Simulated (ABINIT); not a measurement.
**In2S3 (R-3c): G0W0 with ABINIT, start to end**

How does a plane-wave GW calculation on In2S3 (R-3c) run from the first input to the gap?

Method: PBEsol and many-body steps on it, plane waves, in ABINIT 10.8.3.

### 1. The starting structure

Symmetry: R-3c, No. 167, trigonal system. The conventional cell has a = 6.561 Å, b = 6.561 Å, c = 17.570 Å, α = 90.00°, β = 90.00°, γ = 120.00°. Nearest to In lie 6 S at 2.51 to 2.75 Å. Nearest to S lie 4 In at 2.51 to 2.75 Å. Farther neighbours and most contacts between anions are not listed.

The cell and positions come from the Crystallography Open Database and are kept as given unless a step says otherwise.

### 2. Ground state

This step: ABINIT 10.8.3; DFT, PBEsol, plane waves, norm-conserving pseudopotentials.

The ground-state density comes first.

File run.abi:

```
acell 3*1.0 Angstrom
rprim 
  3.280500000020 1.893997558088 5.856666666700
  -3.280500000020 1.893997558088 5.856666666700
  0.000000000000 -3.787995116177 5.856666666700
ntypat 2
znucl 49 16
natom 10
typat 1 1 1 1 2 2 2 2 2 2
xred 
  0.355000000000 0.355000000000 0.355000000000
  0.145000000000 0.145000000000 0.145000000000
  0.645000000000 0.645000000000 0.645000000000
  0.855000000000 0.855000000000 0.855000000000
  0.560000000000 0.940000000000 0.250000000000
  0.250000000000 0.560000000000 0.940000000000
  0.940000000000 0.250000000000 0.560000000000
  0.440000000000 0.060000000000 0.750000000000
  0.750000000000 0.440000000000 0.060000000000
  0.060000000000 0.750000000000 0.440000000000
pp_dirpath "pseudos"
pseudos "In.upf, S.upf"
ecut 33
ngkpt 4 4 4
nshiftk 1
shiftk 0 0 0
kptopt 1
chksymbreak 0
nband 69
occopt 1
tolvrs 1e-10
nstep 60
prtwf 0
optforces 0
optstress 0
indata_prefix "in"
outdata_prefix "out"
tmpdata_prefix "tmp"
```

Started as:

```
$ OMP_NUM_THREADS=1 mpirun -n 8 abinit run.abi > log
```

Numbers of over 12 decimals in the logs are rounded to 6 here.

What it wrote:

```text
.Version 10.8.3 of ABINIT. v10.8.2 released Aug 2026.

 Symmetries : space group R-3 c (#167); Bravais hR (rhombohedral)
================================================================================
 Values of the parameters that define the memory need of the present run
     intxc =       0    ionmov =       0      iscf =       7    lmnmax =       6
     lnmax =       6     mgfft =      72  mpssoang =       3    mqgrid =    3001
     natom =      10  nloc_mem =       1    nspden =       1   nspinor =       1
    nsppol =       1      nsym =      12    n1xccc =    2501    ntypat =       2
    occopt =       1   xclevel =       2
-    mband =          69        mffmem =           1         mkmem =           2
       mpw =       13354          nfft =      373248          nkpt =          13
================================================================================
  Rough estimation (10% accuracy) of disk space for files :
================================================================================

--------------------------------------------------------------------------------
------------- Echo of variables that govern the present computation ------------
--------------------------------------------------------------------------------
 -outvars: echo values of preprocessed input variables --------
            acell      1.8897261259E+00  1.8897261259E+00  1.8897261259E+00 Bohr

      chksymbreak           0
             ecut      3.30000000E+01 Hartree
-          fftalg         312

              ixc     -116133
              kpt      0.00000000E+00  0.00000000E+00  0.00000000E+00
                       2.50000000E-01  0.00000000E+00  0.00000000E+00
                       5.00000000E-01  0.00000000E+00  0.00000000E+00
                       2.50000000E-01  2.50000000E-01  0.00000000E+00
                       5.00000000E-01  2.50000000E-01  0.00000000E+00
                      -2.50000000E-01  2.50000000E-01  0.00000000E+00
                       5.00000000E-01  5.00000000E-01  0.00000000E+00
                       2.50000000E-01  2.50000000E-01  2.50000000E-01
                       5.00000000E-01  2.50000000E-01  2.50000000E-01
                      -2.50000000E-01  2.50000000E-01  2.50000000E-01
                       5.00000000E-01  5.00000000E-01  2.50000000E-01
[...]
kptrlatt        4    0    0      0    4    0      0    0    4
          kptrlen      4.95939724E+01
P           mkmem           2
            natom          10
            nband          69
            ngfft          72      72      72
             nkpt          13
            nstep          60
             nsym          12
           ntypat           2
              occ      2.000000  2.000000  2.000000  2.000000  2.000000  2.000000
                       2.000000  2.000000  2.000000  2.000000  2.000000  2.000000
                       2.000000  2.000000  2.000000  2.000000  2.000000  2.000000
                       2.000000  2.000000  2.000000  2.000000  2.000000  2.000000
                       2.000000  2.000000  2.000000  2.000000  2.000000  2.000000
                       2.000000  2.000000  2.000000  2.000000  2.000000  2.000000
                       2.000000  2.000000  2.000000  2.000000  2.000000  2.000000
                       2.000000  2.000000  2.000000  2.000000  2.000000  2.000000
                       2.000000  2.000000  2.000000  2.000000  2.000000  2.000000
                       2.000000  2.000000  2.000000  2.000000  2.000000  2.000000
                       0.000000  0.000000  0.000000  0.000000  0.000000  0.000000
[...]
optforces           0
        optstress           0
            prtwf           0
            rprim      3.2805000000E+00  1.8939975581E+00  5.8566666667E+00
[...]
spgroup         167

           tolvrs      1.00000000E-10

             xred      3.5500000000E-01  3.5500000000E-01  3.5500000000E-01
[...]
znucl       49.00000   16.00000

================================================================================

 chkinp: Checking input parameters for consistency.

================================================================================
== DATASET  1 ==================================================================
-   mpi_nproc: 8, omp_nthreads: 1 (-1 if OMP is not activated)
-    --> not optimal distribution: autoparal keyword recommended in input file <--

--- !DatasetInfo
iteration_state: {dtset: 1, }
dimensions: {natom: 10, nkpt: 13, mband: 69, nsppol: 1, nspinor: 1, nspden: 1, mpw: 13354, }
cutoff_energies: {ecut:  33.0, pawecutdg:  -1.0, }
electrons: {nelect:   1.20000000E+02, charge:   0.00000000E+00, occopt:   1.00000000E+00, tsmear:   1.00000000E-02, }

 Real(R)+Recip(G) space primitive vectors, cartesian coordinates (Bohr,Bohr^-1):
 R(1)=  6.1992466  3.5791367 11.0674960  G(1)=  0.0806550  0.0465662  0.0301182
 R(2)= -6.1992466  3.5791367 11.0674960  G(2)= -0.0806550  0.0465662  0.0301182
 R(3)=  0.0000000 -7.1582733 11.0674960  G(3)=  0.0000000 -0.0931323  0.0301182
 Unit cell volume ucvol=  1.4733903E+03 bohr^3
 Angles (23,13,12)=  5.61112126E+01  5.61112126E+01  5.61112126E+01 degrees

 getcut: wavevector=  0.0000  0.0000  0.0000  ngfft=  72  72  72
         ecut(hartree)=     33.000   => boxcut(ratio)=   2.11239

[...]
pspatm: atomic psp has been read  and splines computed

   2.25077285E+04                                ecore*ucvol(ha*bohr**3)
--------------------------------------------------------------------------------

_setup2: Arith. and geom. avg. npw (full set) are   13339.234   13339.222

================================================================================

--- !BeginCycle
iteration_state: {dtset: 1, }
solver: {iscf: 7, nstep: 60, nline: 4, wfoptalg: 0, }
tolerances: {tolvrs: 1.00E-10, }

     iter   Etot(hartree)      deltaE(h)  residm     vres2
 ETOT  1  -860.46956127943    -8.605E+02 2.767E-01 1.668E+03
 ETOT  2  -863.34440926280    -2.875E+00 2.393E-02 6.948E+02
 ETOT  3  -863.43244133312    -8.803E-02 2.317E-03 9.206E+00
 ETOT  4  -863.43326984582    -8.285E-04 1.688E-03 2.420E+00
 ETOT  5  -863.43352193398    -2.521E-04 1.356E-03 1.166E-01
 ETOT  6  -863.43353409523    -1.216E-05 5.853E-04 1.677E-02
 ETOT  7  -863.43353504700    -9.518E-07 4.704E-04 6.022E-04
 ETOT  8  -863.43353506848    -2.147E-08 1.927E-04 4.605E-05
 ETOT  9  -863.43353507080    -2.324E-09 2.248E-04 2.423E-06
 ETOT 10  -863.43353507102    -2.181E-10 1.347E-04 1.792E-08
 ETOT 11  -863.43353507100     1.910E-11 1.422E-04 8.828E-10
 ETOT 12  -863.43353507102    -2.137E-11 7.757E-05 9.087E-11

 At SCF step   12       vres2   =  9.09E-11 < tolvrs=  1.00E-10 =>converged.

--- !ResultsGS
iteration_state: {dtset: 1, }
comment   : Summary of ground state results
lattice_vectors:
- [  6.1992466,   3.5791367,  11.0674960, ]
- [ -6.1992466,   3.5791367,  11.0674960, ]
- [  0.0000000,  -7.1582733,  11.0674960, ]
lattice_lengths: [  13.18068,   13.18068,   13.18068, ]
lattice_angles: [ 56.111,  56.111,  56.111, ] # degrees, (23, 13, 12)
lattice_volume:   1.4733903E+03
convergence: {deltae: -2.137E-11, res2:  9.087E-11, residm:  7.757E-05, diffor:  0.000E+00, }
etotal    :  -8.63433535E+02
entropy   :   0.00000000E+00
fermie    :   1.74541597E-01
cartesian_stress_tensor: null
pressure_GPa: null
xred      :
- [  3.5500E-01,   3.5500E-01,   3.5500E-01, In]
- [  1.4500E-01,   1.4500E-01,   1.4500E-01, In]
- [  6.4500E-01,   6.4500E-01,   6.4500E-01, In]
- [  8.5500E-01,   8.5500E-01,   8.5500E-01, In]
- [  5.6000E-01,   9.4000E-01,   2.5000E-01,  S]
- [  2.5000E-01,   5.6000E-01,   9.4000E-01,  S]
- [  9.4000E-01,   2.5000E-01,   5.6000E-01,  S]
- [  4.4000E-01,   6.0000E-02,   7.5000E-01,  S]
- [  7.5000E-01,   4.4000E-01,   6.0000E-02,  S]
- [  6.0000E-02,   7.5000E-01,   4.4000E-01,  S]
cartesian_forces: null
force_length_stats: {min: null, max: null, mean: null, }

 Integrated electronic density in atomic spheres:
 ------------------------------------------------
 Atom  Sphere_radius  Integrated_density
[...]
================================================================================

 ----iterations are completed or convergence reached----

 Mean square residual over all n,k,spin=   28.557E-08; max=  77.574E-06
 reduced coordinates (array xred) for   10 atoms
[...]
0.250000000000      0.560000000000      0.940000000000
       0.940000000000      0.250000000000      0.560000000000
       0.440000000000      0.060000000000      0.750000000000
       0.750000000000      0.440000000000      0.060000000000
       0.060000000000      0.750000000000      0.440000000000
 rms dE/dt=  0.0000E+00; max dE/dt=  0.0000E+00; dE/dt below (all hartree)
    1       0.000000000000      0.000000000000      0.000000000000
    2       0.000000000000      0.000000000000      0.000000000000
    3       0.000000000000      0.000000000000      0.000000000000
    4       0.000000000000      0.000000000000      0.000000000000
    5       0.000000000000      0.000000000000      0.000000000000
    6       0.000000000000      0.000000000000      0.000000000000
    7       0.000000000000      0.000000000000      0.000000000000
    8       0.000000000000      0.000000000000      0.000000000000
    9       0.000000000000      0.000000000000      0.000000000000
   10       0.000000000000      0.000000000000      0.000000000000

 cartesian coordinates (angstrom) at end:
[...]
6     -1.016955    -2.026577    10.249167
    7      2.263545     0.132580    10.249167
    8      1.246590    -1.893998     7.320833
    9      1.016955     2.026577     7.320833
   10     -2.263545    -0.132580     7.320833
 length scales=  1.889726125908  1.889726125908  1.889726125908 bohr
              =  1.000000000000  1.000000000000  1.000000000000 angstroms
 prteigrs : about to open file out_EIG
 Fermi (or HOMO) energy (hartree) =   0.17454   Average Vxc (hartree)=  -0.37989
 Eigenvalues (hartree) for nkpt=  13  k points:
 kpt#   1, nband= 69, wtk=  0.01563, kpt=  0.0000  0.0000  0.0000 (reduced coord)
  -4.03236   -4.03234   -4.03233   -4.03233   -2.50820   -2.50820   -2.50819   -2.50818
  -2.50776   -2.50776   -2.50776   -2.50776   -2.50775   -2.50775   -2.50775   -2.50775
  -0.34647   -0.34647   -0.33800   -0.33800   -0.33155   -0.33155   -0.33029   -0.33029
  -0.32980   -0.32891   -0.32586   -0.32586   -0.32575   -0.32564   -0.32564   -0.32538
  -0.32538   -0.32414   -0.32414   -0.32371   -0.30938   -0.24711   -0.23567   -0.23567
  -0.21174   -0.21174   -0.06773   -0.04840    0.00204    0.01375    0.01375    0.04345
   0.06267    0.06267    0.06772    0.13388    0.13388    0.15636    0.15636    0.16239
   0.16239    0.16292    0.16660    0.16660    0.19223    0.25720    0.28985    0.35348
   0.35348    0.36680    0.36922    0.36922    0.37606
 prteigrs : prtvol=0 or 1, do not print more k-points.

--- !EnergyTerms
iteration_state     : {dtset: 1, }
comment             : Components of total free energy in Hartree
kinetic             :  2.94074527984033E+02
hartree             :  2.99041323878007E+02
xc                  : -1.30547562030157E+02
Ewald energy        : -4.54855236043673E+02
psp_core            :  1.52761478169782E+01
local_psp           : -8.27615768172423E+02
non_local_psp       : -5.88069685037857E+01
total_energy        : -8.63433535071020E+02
total_energy_eV     : -2.34952234205503E+04
band_energy         : -1.05579710687424E+02

== END DATASET(S) ==============================================================
================================================================================

 -outvars: echo values of variables after computation  --------
           etotal     -8.6343353507E+02
            nband          69
             nkpt          13
          spgroup         167
 [... the other variables as echoed above ...]

 Calculation completed.
```

Elapsed: 87 s, on 8 MPI ranks of AMD EPYC 9R45, shared host; peak memory 1.4 GiB.

Numbers from this step:

* total energy: -23495.2234 eV
* gap: 0.4814 eV
* k of the valence top: 0.25, 0, 0
* k of the conduction bottom: 0, 0, 0
* least direct gap: 0.6974 eV

The gap is indirect, with the least direct gap 0.22 eV higher.

[end of part 1 of 3]

[Paths, hosts, dates, memory and timing lines, banners, echoed tables and standing remarks are left out of the program output.]

[Logs are printed without paths, hosts, clocks, repeated set-up lines and the standing remarks that a program may print on its own settings, such as how far it seeks lower states.]

[Runs of the session that timed out or met a known fault of the program may be left out.]

[Hosts, paths, dates, database ids (printed as entryN), source tags and the programs' standing remarks are cut or masked in the printed files.]

[G0W0 gaps are taken among the corrected bands and points alone; a level outside them can change the order at an edge.]

[Where the unnamed code stands beside ABINIT at settings called matched, ABINIT's density can come from a denser mesh and the files from another edition; pairs whose starting gaps differed by over 0.03 eV were left out, so agreement reads better than it is.]
